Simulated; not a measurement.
## CsCaF3 (Pm-3m): Cs_i (6-fold void), q = +1

How does the lattice of CsCaF3 (Pm-3m) respond to Cs_i (6-fold void) at charge +1, and which states lie at the filling edge? The model is a cell of 60 host atoms with 1 Cs put in.

Program: an electronic-structure code. Level of theory: plane-wave PAW DFT, PBEsol; relaxation and single points of a defect supercell at fixed charge in a uniform background. Results are calculated unless marked as measured.

### Step 1. Starting point

The cell holds 61 atoms: 13 Cs, 12 Ca and 36 F. Its edges and angles: a = 10.048 Å, b = 12.710 Å, c = 8.987 Å, α = 90.0°, β = 90.0°, γ = 108.4°. It derives from CsCaF3 (space group Pm-3m). Nearest the centre at fractional (0.667, 0.667, 0.250): Cs61 at 0.00 Å, F39 at 2.25 Å, F42 at 2.25 Å, Cs48 at 2.25 Å, Cs33 at 2.25 Å, F41 at 2.25 Å, F38 at 2.25 Å, Ca36 at 3.18 Å. The cell carries charge +1.

Structure file:

```xyz
61
Lattice="8.9875 4.4937 0.0000 -8.9875 8.9875 0.0000 0.0000 0.0000 8.9875" Properties=species:S:1:pos:R:3 pbc="T T T"
Cs    0.0000    0.0000    0.0000
Cs    0.0000    4.4937    0.0000
Cs    4.4937    4.4937    0.0000
Ca   -2.2469    2.2469    2.2469
Ca    2.2469    2.2469    2.2469
Ca    2.2469    6.7406    2.2469
F     0.0000    2.2469    2.2469
F     4.4937    2.2469    2.2469
F     4.4937    6.7406    2.2469
F    -2.2469    4.4937    2.2469
F     2.2469    4.4937    2.2469
F     6.7406    4.4937    2.2469
F    -2.2469    2.2469    0.0000
F     2.2469    2.2469    0.0000
F     2.2469    6.7406    0.0000
Cs    0.0000    0.0000    4.4937
Cs    0.0000    4.4937    4.4937
Cs    4.4937    4.4937    4.4937
Ca   -2.2469    2.2469    6.7406
Ca    2.2469    2.2469    6.7406
Ca    2.2469    6.7406    6.7406
F     0.0000    2.2469    6.7406
F     4.4937    2.2469    6.7406
F     4.4937    6.7406    6.7406
F    -2.2469    4.4937    6.7406
F     2.2469    4.4937    6.7406
F     6.7406    4.4937    6.7406
F    -2.2469    2.2469    4.4937
F     2.2469    2.2469    4.4937
F     2.2469    6.7406    4.4937
Cs   -4.4937    4.4937    0.0000
Cs   -4.4937    8.9875    0.0000
Cs    0.0000    8.9875    0.0000
Ca   -6.7406    6.7406    2.2469
Ca   -2.2469    6.7406    2.2469
Ca   -2.2469   11.2343    2.2469
F    -4.4937    6.7406    2.2469
F     0.0000    6.7406    2.2469
F     0.0000   11.2343    2.2469
F    -6.7406    8.9875    2.2469
F    -2.2469    8.9875    2.2469
F     2.2469    8.9875    2.2469
F    -6.7406    6.7406    0.0000
F    -2.2469    6.7406    0.0000
F    -2.2469   11.2343    0.0000
Cs   -4.4937    4.4937    4.4937
Cs   -4.4937    8.9875    4.4937
Cs    0.0000    8.9875    4.4937
Ca   -6.7406    6.7406    6.7406
Ca   -2.2469    6.7406    6.7406
Ca   -2.2469   11.2343    6.7406
F    -4.4937    6.7406    6.7406
F     0.0000    6.7406    6.7406
F     0.0000   11.2343    6.7406
F    -6.7406    8.9875    6.7406
F    -2.2469    8.9875    6.7406
F     2.2469    8.9875    6.7406
F    -6.7406    6.7406    4.4937
F    -2.2469    6.7406    4.4937
F    -2.2469   11.2343    4.4937
Cs    0.0000    8.9875    2.2469
```

Screening for the image-charge correction: ε∞ = 2.41, ε0 = 9.75, from a response run on this crystal (DFPT, PBEsol) at that run's own cell.

The cell's shortest repeat is 9.0 Å.

### Step 2. Relaxing the atoms, PBEsol

Each atom starts 0.05 Å or so off its site in a random direction: a symmetric start keeps its symmetry, and would miss off-centre moves and Jahn–Teller distortions. Forces are taken at one point at (¼, ¼, ¼). The cell holds 1 electron fewer than the neutral one, with a uniform background that keeps it neutral on the whole.

The input, qp1.relax/input.yaml:

```yaml
crystal:
  lattice:
    - [8.98746522, 4.49373261, 0.0]
    - [-4.49373261, 4.49373261, 0.0]
    - [0.0, 0.0, 4.49373261]
  atoms:
    - { symbol: Cs, position: [0.0, 0.0, 0.0] }
    - { symbol: Cs, position: [0.33333333, 0.66666667, 0.0] }
    - { symbol: Cs, position: [0.66666667, 0.33333333, 0.0] }
    - { symbol: Ca, position: [0.0, 0.5, 0.5] }
    - { symbol: Ca, position: [0.33333333, 0.16666667, 0.5] }
    - { symbol: Ca, position: [0.66666667, 0.83333333, 0.5] }
    - { symbol: F, position: [0.16666667, 0.33333333, 0.5] }
    - { symbol: F, position: [0.5, 0.0, 0.5] }
    - { symbol: F, position: [0.83333333, 0.66666667, 0.5] }
    - { symbol: F, position: [0.16666667, 0.83333333, 0.5] }
    - { symbol: F, position: [0.5, 0.5, 0.5] }
    - { symbol: F, position: [0.83333333, 0.16666667, 0.5] }
    - { symbol: F, position: [0.0, 0.5, 0.0] }
    - { symbol: F, position: [0.33333333, 0.16666667, 0.0] }
    - { symbol: F, position: [0.66666667, 0.83333333, 0.0] }
  supercell: [1, 2, 2]
  defects:
    - { interstitial: { symbol: Cs, position: [0.666667, 0.666667, 0.25] } }
total_charge: 1
basis:
  ecutwfc: 420
  xc_grid: 2
hamiltonian:
  xc: pbesol
kpoints:
  mp_grid: { grid: [1, 1, 1], shift: [0.25, 0.25, 0.25] }
scf:
  occupations: { method: fixed }
  max_iter: 100
output:
  forces: true
  charged_corrections: { epsilon: 2.41, static_epsilon: 9.75 }
relax:
  f_tol: 0.02
  max_steps: 80
  random_displacement: { amplitude: 0.05, seed: 3602 }
checkpoint:
  write: "../qp1.relax.run"
  compress: false
  write_wavefunctions: true
  write_every: 100000
```

On the command line:

```sh
$ dft run input.yaml --threads 4 --pin off --max-ram 7536MiB --backend cpu --events-out ev --progress --plain --runs-dir out
```

Numbers of over 12 decimals in the logs are rounded to 6 here.

Log:

```text
[... repeated set-up lines and file paths are left out, and long positions are rounded to six places ...]
Engine: dft, aarch64-unknown-linux-gnu
Pseudopotentials: kind: paw
Pseudopotential: Cs, paw, valence charge 9, recommended cutoff 420 eV (normal), Cs.paw
Pseudopotential: Ca, paw, valence charge 10, recommended cutoff 420 eV (normal), Ca.paw
Pseudopotential: F, paw, valence charge 7, recommended cutoff 420 eV (normal), F.paw
Functional definition: PBEsol
  exchange = pbesol_x
  correlation = pbesol_c
Crystal: 61 atoms, lattice volume = 1088.937 Å³
Basis set: ecut = 420 eV, 21293 PW (Γ), exchange–correlation on 144×180×128 points (8 copies of the dense FFT grid, shifted against one another)
Bands: 305, of which v1, the nominal top of the filled ones, is band 244 counted from 1 (243 counted from 0)
Symmetry: 1 space group operations
k-points: 1
Non-local potential: Cs, projectors of the file, l = 0: 3, l = 1: 2, l = 2: 2, l = 3: 2
Non-local potential: Ca, projectors of the file, l = 0: 3, l = 1: 2, l = 2: 2
Non-local potential: F, projectors of the file, l = 0: 2, l = 1: 2, l = 2: 1
PAW form: soft (Blöchl's): semilocal exchange-correlation on the pseudo side does not see the compensation charge
PAW frozen core: Cs, regenerated for the run's functional, and the local potential with it (the file was generated under x = pbe(κ = 0.804, μ = 0.219515), c = pbe(β = 0.066725))
PAW frozen core: Ca, regenerated for the run's functional, and the local potential with it (the file was generated under x = pbe(κ = 0.804, μ = 0.219515), c = pbe(β = 0.066725))
PAW frozen core: F, regenerated for the run's functional, and the local potential with it (the file was generated under x = pbe(κ = 0.804, μ = 0.219515), c = pbe(β = 0.066725))
PAW one-centre angular grid: Cs, 194 points (default); XC on 64 Gauss nodes
PAW one-centre angular grid: Ca, 110 points (default); XC on 64 Gauss nodes
PAW one-centre angular grid: F, 110 points (default); XC on 64 Gauss nodes
Initial density: superposition of atomic densities (neutral atoms scaled as one to the charged cell's electrons: chi_scale 0, normalization atom), corrected by the library's trained network
Initial wavefunctions: pseudopotential atomic-orbital guess
Functional: x = pbesol(κ = 0.804, μ = 0.123457), c = pbesol(β = 0.046)
SCF iter   1: F=—  HF=-124670.144458 eV  |F-HF|=—  |Δ(HF+E_count)|=         —  Δρ=4.11e-1  dr2=7.68e3  ethr=1.77e-3  ⟨swp⟩=23.0  Hψ=2443  notcnv=0  defer=60
preconditioner: auto → Resta (q_TF=auto, 2.387 Å⁻¹)  ε∞=3.2  [insulator: Δε(μ)=0.209 eV  Ē_g=14.064 eV  n_scr=252 (ndim 8)  ℏωp=20.9 eV  f_vac=0.104  ε∞_Penn≈3.2  vacuum switching on, ρ_ref=1.4e-2 e/Å³]
SCF iter   2: F=—  HF=-123934.802711 eV  |F-HF|=—  |Δ(HF+E_count)|=    7.35e2  Δρ=5.74e-1  dr2=1.39e4  ethr=1.77e-3  ⟨swp⟩=24.0  Hψ=6378  notcnv=0  defer=57
SCF iter   3: F=—  HF=-123451.792731 eV  |F-HF|=—  |Δ(HF+E_count)|=    4.83e2  Δρ=2.63e-1  dr2=2.28e3  ethr=1.77e-3  ⟨swp⟩=17.0  Hψ=3523  notcnv=0  defer=59
SCF iter   4: F=—  HF=-123144.440262 eV  |F-HF|=—  |Δ(HF+E_count)|=    3.07e2  Δρ=1.35e-1  dr2=2.65e2  ethr=1.77e-3  ⟨swp⟩=15.0  Hψ=2644  notcnv=0  defer=59
SCF iter   5: F=—  HF=-123076.371117 eV  |F-HF|=—  |Δ(HF+E_count)|=    6.81e1  Δρ=6.30e-2  dr2=9.18e1  ethr=1.77e-3  ⟨swp⟩=12.0  Hψ=1090  notcnv=0  defer=59
SCF iter   6: F=—  HF=-123052.828960 eV  |F-HF|=—  |Δ(HF+E_count)|=    2.35e1  Δρ=2.62e-2  dr2=8.23e0  ethr=1.77e-3  ⟨swp⟩=10.0  Hψ=1091  notcnv=0  defer=58
SCF iter   7: F=—  HF=-123052.095395 eV  |F-HF|=—  |Δ(HF+E_count)|=   7.34e-1  Δρ=1.47e-2  dr2=4.28e0  ethr=1.69e-3  ⟨swp⟩=13.0  Hψ=933  notcnv=0  defer=59
SCF iter   8: F=—  HF=-123051.389528 eV  |F-HF|=—  |Δ(HF+E_count)|=   7.06e-1  Δρ=5.28e-3  dr2=1.46e0  ethr=8.78e-4  ⟨swp⟩=5.0  Hψ=444  notcnv=0  defer=60
SCF iter   9: F=—  HF=-123051.156064 eV  |F-HF|=—  |Δ(HF+E_count)|=   2.33e-1  Δρ=3.30e-3  dr2=8.40e-1  ethr=3.00e-4  ⟨swp⟩=5.0  Hψ=369  notcnv=0  defer=60
SCF iter  10: F=—  HF=-123051.003876 eV  |F-HF|=—  |Δ(HF+E_count)|=   1.52e-1  Δρ=2.50e-3  dr2=4.91e-1  ethr=1.72e-4  ⟨swp⟩=4.0  Hψ=338  notcnv=0  defer=60
SCF iter  11: F=—  HF=-123050.798511 eV  |F-HF|=—  |Δ(HF+E_count)|=   2.05e-1  Δρ=1.09e-3  dr2=2.75e-2  ethr=1.01e-4  ⟨swp⟩=9.0  Hψ=494  notcnv=0  defer=59
SCF iter  12: F=—  HF=-123050.792906 eV  |F-HF|=—  |Δ(HF+E_count)|=   5.60e-3  Δρ=1.03e-3  dr2=7.46e-3  ethr=5.63e-6  ⟨swp⟩=6.0  Hψ=580  notcnv=0  defer=59
SCF iter  13: F=—  HF=-123050.791463 eV  |F-HF|=—  |Δ(HF+E_count)|=   1.44e-3  Δρ=2.08e-4  dr2=3.78e-4  ethr=1.53e-6  ⟨swp⟩=3.0  Hψ=529  notcnv=0  defer=59
SCF iter  14: F=—  HF=-123050.791513 eV  |F-HF|=—  |Δ(HF+E_count)|=   4.93e-5  Δρ=6.42e-5  dr2=3.66e-5  ethr=7.74e-8  ⟨swp⟩=2.0  Hψ=479  notcnv=0  defer=59
SCF iter  15: F=—  HF=-123050.791520 eV  |F-HF|=—  |Δ(HF+E_count)|=   7.03e-6  Δρ=4.83e-5  dr2=1.52e-5  ethr=2.05e-9  ⟨swp⟩=6.0  Hψ=1003  notcnv=0
SCF iter  16: F=-123050.791517 eV  HF=-123050.791517 eV  |F-HF|=2.14e-7  |Δ(HF+E_count)|=   2.72e-6  Δρ=6.23e-6  dr2=4.10e-7  ethr=2.05e-9  ⟨swp⟩=4.0  Hψ=894  notcnv=0
SCF 1 converged in 16 iterations: F = -123050.791517 eV  dr2 = 4.10e-7
  greatest PAW one-centre occupation: 0.996 electrons in one spin orbital (limit 2), on the Ca atom at site 5 (counted from 0), in its partial waves of l = 0
relax step   1: F+E_penalty+E_count = -123050.79151726 eV  Δ(F+E_penalty+E_count) = +0.000e0 eV  max|allowed force component| = 2.779e1 eV/Å  Δτ_max = 0.0000 Å  (16 SCF iters, dr2 threshold 1.00e-5 eV, accepted)
[... the SCF cycles and remarks between the steps are left out from here to the last step ...]
relax step   2: F+E_penalty+E_count = -123058.94209884 eV  Δ(F+E_penalty+E_count) = -8.151e0 eV  max|allowed force component| = 1.496e1 eV/Å  Δτ_max = 0.1966 Å  (5 SCF iters, dr2 threshold 1.00e-4 eV, accepted)
relax step   3: F+E_penalty+E_count = -123064.30321425 eV  Δ(F+E_penalty+E_count) = -5.361e0 eV  max|allowed force component| = 7.739e0 eV/Å  Δτ_max = 0.1975 Å  (5 SCF iters, dr2 threshold 1.00e-4 eV, accepted)
relax step   4: F+E_penalty+E_count = -123067.15259527 eV  Δ(F+E_penalty+E_count) = -2.849e0 eV  max|allowed force component| = 3.024e0 eV/Å  Δτ_max = 0.1950 Å  (6 SCF iters, dr2 threshold 1.00e-4 eV, accepted)
relax step   5: F+E_penalty+E_count = -123068.40296633 eV  Δ(F+E_penalty+E_count) = -1.250e0 eV  max|allowed force component| = 2.454e-1 eV/Å  Δτ_max = 0.2000 Å  (6 SCF iters, dr2 threshold 1.00e-4 eV, accepted)
relax step   6: F+E_penalty+E_count = -123068.51269284 eV  Δ(F+E_penalty+E_count) = -1.097e-1 eV  max|allowed force component| = 2.425e-1 eV/Å  Δτ_max = 0.2000 Å  (8 SCF iters, dr2 threshold 3.76e-6 eV, accepted)
[...]
relax step  18: F+E_penalty+E_count = -123068.79053225 eV  Δ(F+E_penalty+E_count) = -3.953e-3 eV  max|allowed force component| = 3.294e-2 eV/Å  Δτ_max = 0.0367 Å  (5 SCF iters, dr2 threshold 5.49e-6 eV, accepted)
relax step  19: F+E_penalty+E_count = -123068.79880246 eV  Δ(F+E_penalty+E_count) = -8.270e-3 eV  max|allowed force component| = 2.200e-2 eV/Å  Δτ_max = 0.1553 Å  (8 SCF iters, accepted)
relax step  20: F+E_penalty+E_count = -123068.79693265 eV  Δ(F+E_penalty+E_count) = +1.870e-3 eV  max|allowed force component| = 2.527e-1 eV/Å  Δτ_max = 0.1763 Å  (8 SCF iters, rejected (line search))
relax step  21: F+E_penalty+E_count = -123068.80498947 eV  Δ(F+E_penalty+E_count) = -6.187e-3 eV  max|allowed force component| = 4.149e-2 eV/Å  Δτ_max = 0.0881 Å  (8 SCF iters, accepted)
relax step  22: F+E_penalty+E_count = -123068.81363202 eV  Δ(F+E_penalty+E_count) = -8.643e-3 eV  max|allowed force component| = 7.501e-2 eV/Å  Δτ_max = 0.0971 Å  (7 SCF iters, dr2 threshold 7.68e-7 eV, accepted)
relax step  23: F+E_penalty+E_count = -123068.82298002 eV  Δ(F+E_penalty+E_count) = -9.348e-3 eV  max|allowed force component| = 1.204e-1 eV/Å  Δτ_max = 0.1436 Å  (6 SCF iters, dr2 threshold 5.63e-6 eV, accepted)
relax step  24: F+E_penalty+E_count = -123068.83208413 eV  Δ(F+E_penalty+E_count) = -9.104e-3 eV  max|allowed force component| = 2.663e-1 eV/Å  Δτ_max = 0.1098 Å  (6 SCF iters, dr2 threshold 1.45e-5 eV, accepted)
relax step  25: F+E_penalty+E_count = -123068.90954971 eV  Δ(F+E_penalty+E_count) = -7.747e-2 eV  max|allowed force component| = 1.658e-1 eV/Å  Δτ_max = 0.2000 Å  (6 SCF iters, dr2 threshold 7.09e-5 eV, accepted)
relax step  26: F+E_penalty+E_count = -123069.02326270 eV  Δ(F+E_penalty+E_count) = -1.137e-1 eV  max|allowed force component| = 1.751e-1 eV/Å  Δτ_max = 0.2000 Å  (7 SCF iters, dr2 threshold 1.07e-5 eV, accepted)
relax step  27: F+E_penalty+E_count = -123069.13377508 eV  Δ(F+E_penalty+E_count) = -1.105e-1 eV  max|allowed force component| = 3.261e-1 eV/Å  Δτ_max = 0.1949 Å  (6 SCF iters, dr2 threshold 1.19e-5 eV, accepted)
relax step  28: F+E_penalty+E_count = -123069.26697435 eV  Δ(F+E_penalty+E_count) = -1.332e-1 eV  max|allowed force component| = 2.157e-1 eV/Å  Δτ_max = 0.2000 Å  (5 SCF iters, dr2 threshold 1.00e-4 eV, accepted)
relax step  29: F+E_penalty+E_count = -123069.33059525 eV  Δ(F+E_penalty+E_count) = -6.362e-2 eV  max|allowed force component| = 4.462e-1 eV/Å  Δτ_max = 0.1943 Å  (6 SCF iters, dr2 threshold 2.03e-5 eV, accepted)
relax step  30: F+E_penalty+E_count = -123069.36198684 eV  Δ(F+E_penalty+E_count) = -3.139e-2 eV  max|allowed force component| = 3.588e-1 eV/Å  Δτ_max = 0.1961 Å  (6 SCF iters, dr2 threshold 8.71e-5 eV, accepted)
relax step  31: F+E_penalty+E_count = -123069.39377155 eV  Δ(F+E_penalty+E_count) = -3.178e-2 eV  max|allowed force component| = 1.982e-2 eV/Å  Δτ_max = 0.0663 Å  (5 SCF iters, dr2 threshold 8.32e-5 eV, accepted)
iter 1 solved again at ethr=4.19e-9 eV; its pass at ethr=3.10e-3 eV (dr2=2.04e-5 eV) is discarded
SCF iter   1: F=—  HF=-123069.393530 eV  |F-HF|=—  |Δ(HF+E_count)|=         —  Δρ=4.41e-5  dr2=2.05e-5  ethr=4.19e-9  ⟨swp⟩=1.0  Hψ=743  notcnv=0  defer=59
SCF iter   2: F=—  HF=-123069.393772 eV  |F-HF|=—  |Δ(HF+E_count)|=   2.42e-4  Δρ=2.36e-5  dr2=7.98e-6  ethr=4.19e-9  ⟨swp⟩=2.0  Hψ=493  notcnv=0  defer=59
SCF iter   3: F=—  HF=-123069.393776 eV  |F-HF|=—  |Δ(HF+E_count)|=   3.63e-6  Δρ=1.93e-5  dr2=2.94e-6  ethr=1.64e-9  ⟨swp⟩=2.0  Hψ=449  notcnv=0  defer=59
SCF iter   4: F=-123069.393776 eV  HF=-123069.393776 eV  |F-HF|=5.29e-8  |Δ(HF+E_count)|=  3.06e-10  Δρ=3.35e-6  dr2=6.90e-8  ethr=2.05e-11  ⟨swp⟩=3.0  Hψ=1060  notcnv=0
SCF 32 converged in 4 iterations: F = -123069.393776 eV  dr2 = 6.90e-8
relax step  32: F+E_penalty+E_count = -123069.39377602 eV  Δ(F+E_penalty+E_count) = -4.465e-6 eV  max|allowed force component| = 1.928e-2 eV/Å  Δτ_max = 0.0000 Å  (4 SCF iters, accepted)
NSCF: frozen V_eff on 1 k-points
the band table was solved once a step of the walk had ended and its energy, with any forces and stress, was formed, with the checks that follow a solve (1336 applications of the Hamiltonian). They found nothing against the state; [...]
SCF converged after 4 iterations
Free energy (F): -123069.393776 eV
Harris-Foulkes:  -123069.393776 eV  (|F-HF|=5.29e-8)
Internal energy: -123069.393776 eV  (E = F + TS)
E sigma→0 (E₀):  -123069.393776 eV
Fermi energy:    3.287373 eV
--- Per-component energies (eV) ---
  E_band       = -2816.958080
  E_kinetic    = 12658.401309
  E_local      = -33951.177224  (includes V_loc(G=0)·N_el)
  E_nonlocal   = 3834.508992
  E_hartree    = 12726.391493
  E_xc         = -6743.630444
  E_vxc        = -7384.764088  (∫ρ·V_xc dr)
  E_paw        = -81796.738296  (= ΣΔE_a)
  E_vpaw       = -3426.790023  (= ΣTr[D̂ρ^β])
  E_aug_tail   = 0.073021  (compensation charges beyond the density's cutoff)
  E_ewald      = -29802.050175
  E_core_change = 4.827548  (= ΣΔE_core)
  E_smearing   = -0.000000  (= −TS)
  E_closure    = 0.000000  (closes the sum)
  E_deformation_potential = 15.187255  (in the stress; not in F)
  Σ components = -123069.393776   (vs F -123069.393776, Δ=0.00e0)
--- Forces (eV/Å), atoms counted from 1 ---
  atom   1  Cs     0.00279925    -0.00806251    -0.00320535
  atom   2  Cs    -0.00139315     0.00954134     0.00264120
  [... 3 atoms left out ...]
  atom   6  Ca    -0.00709933     0.01473574     0.00234981
  [... 26 atoms left out ...]
  atom  33  Cs     0.00167948     0.01741343     0.00151899
  atom  34  Ca     0.00491935    -0.01115771     0.00328255
  [... 1 atom left out ...]
  atom  36  Ca     0.00569064    -0.01695262     0.00565880
  [... 1 atom left out ...]
  atom  38  F      0.00473993    -0.00328546     0.00037556
  atom  39  F     -0.00323327    -0.00032395     0.00497000
  [... 1 atom left out ...]
  atom  41  F     -0.00040784    -0.00091891     0.00416777
  atom  42  F      0.00663731    -0.00481688     0.00456605
  [... 5 atoms left out ...]
  atom  48  Cs    -0.00066908    -0.00072474     0.00193135
  [... 12 atoms left out ...]
  atom  61  Cs    -0.00021747    -0.01481153    -0.00645465
  max |Σ_I F_I| component: 3.73e-5 eV/Å
--- Charged-cell corrections in eV (Makov–Payne, q = +1.000 e, ε = 9.750) ---
  F (periodic)     = -123069.393776  (uncorrected; the corrections below are reported, never added to it)
  E_corr1          = +0.199289  (monopole, q²α_M/2εL)
  F Makov-Payne    = -123069.194487  (F + E_corr1; no measured alignment; for a localised charge, not one spread in a band: unchecked)
  no potential alignment in this run, which stands beside a crystal: run the host's input off dft write-host-input, and read the two finished runs by dft place-levels (neither reads a slab, a wire or a sheet, whose cell leaves a vacuum)
--- Band table (eV) ---
  k-point 0: bands = ["-32.3915", "-32.3899", "-32.3885", "-32.3869", [... 297 left out ...] "12.9204", "12.9902", "13.0684", "13.1161"]
--- Relaxed structure (32 steps of the walk, 31 accepted, 0 SCFs on fresh bases) ---
  F+E_penalty+E_count = -123069.39377602 eV   max|allowed force component| = 1.928e-2 eV/Å
  atoms:
    - { symbol: Cs, position: [0.026359, 0.026478, 0.004998] }
    - { symbol: Cs, position: [0.306293, 0.304988, 0.003866] }
    [... 3 atoms left out ...]
    - { symbol: Ca, position: [0.667988, 0.412222, 0.260891] }
    [... 26 atoms left out ...]
    - { symbol: Cs, position: [0.781512, 0.775638, 0.002874] }
    - { symbol: Ca, position: [0.006324, 0.749820, 0.260363] }
    [... 1 atom left out ...]
    - { symbol: Ca, position: [0.665433, 0.919911, 0.259779] }
    [... 1 atom left out ...]
    - { symbol: F, position: [0.484392, 0.483928, 0.283172] }
    - { symbol: F, position: [0.849336, 0.848791, 0.279919] }
    [... 1 atom left out ...]
    - { symbol: F, position: [0.515861, 0.740935, 0.228717] }
    - { symbol: F, position: [0.816447, 0.591467, 0.228279] }
    [... 5 atoms left out ...]
    - { symbol: Cs, position: [0.666583, 0.665950, 0.504389] }
    [... 12 atoms left out ...]
    - { symbol: Cs, position: [0.550904, 0.555692, 0.006160] }
```

Elapsed: 8.4 min, on 4 threads of Arm Neoverse V1, shared host; peak memory 2 GiB; 32 min of CPU time.

The steps of the relaxation (22 of 32):

```csv
step,energy less that of the first step (eV),largest force component (eV/Å)
1,0.0000,27.7880
2,-8.1506,14.9560
4,-16.3611,3.0241
5,-17.6114,0.2454
7,-17.8260,0.2227
8,-17.9100,0.2386
10,-17.9719,0.1849
11,-17.9808,0.2344
13,-17.9901,0.0164
14,-17.9908,0.0551
16,-17.9934,0.0145
17,-17.9951,0.1302
19,-18.0073,0.0220
20,-18.0054,0.2527
22,-18.0221,0.0750
23,-18.0315,0.1204
25,-18.1180,0.1658
26,-18.2317,0.1751
28,-18.4755,0.2157
29,-18.5391,0.4462
31,-18.6023,0.0198
32,-18.6023,0.0193
```

Relaxation step 20 was tried and not accepted.

The atoms that moved most (Å, from the sites as typed, ahead of the random displacement, the mean shift of all atoms taken out):

```csv
atom,dx,dy,dz,length
Cs61,-0.048,-1.510,-2.195,2.665
Cs33,0.047,1.503,0.023,1.504
Cs2,0.006,-0.369,0.032,0.370
Cs1,-0.006,0.364,0.042,0.366
F38,-0.001,-0.207,0.295,0.361
F56,0.229,-0.004,0.272,0.356
F44,-0.275,-0.216,0.041,0.352
F43,0.271,0.218,0.033,0.349
```

The largest force component ends at 0.0193 eV/Å, within the tolerance of 0.02 eV/Å. The energy fell by 18.60 eV, counted from the randomly displaced start.

Neighbours of Cs61 at the end:

```csv
atom,distance (Å)
F44,2.650
F15,2.656
F38,2.663
F53,2.669
Cs33,3.015
F41,3.193
F56,3.203
F42,3.247
F57,3.276
```

(Part 1 of 2 ends here.)

[Logs are printed without paths, hosts, clocks, repeated set-up lines and the standing remarks that a program may print on its own settings, such as how far it seeks lower states.]

[Hosts, paths, dates, database ids (printed as entryN), source tags and the programs' standing remarks are cut or masked in the printed files.]

[A defect's name tells the site on which it was built; relaxed atoms can leave that site.]

[For some hosts the program warned that the k-mesh of the response run may be too coarse for force constants and the static dielectric constant; such warnings are not shown here.]
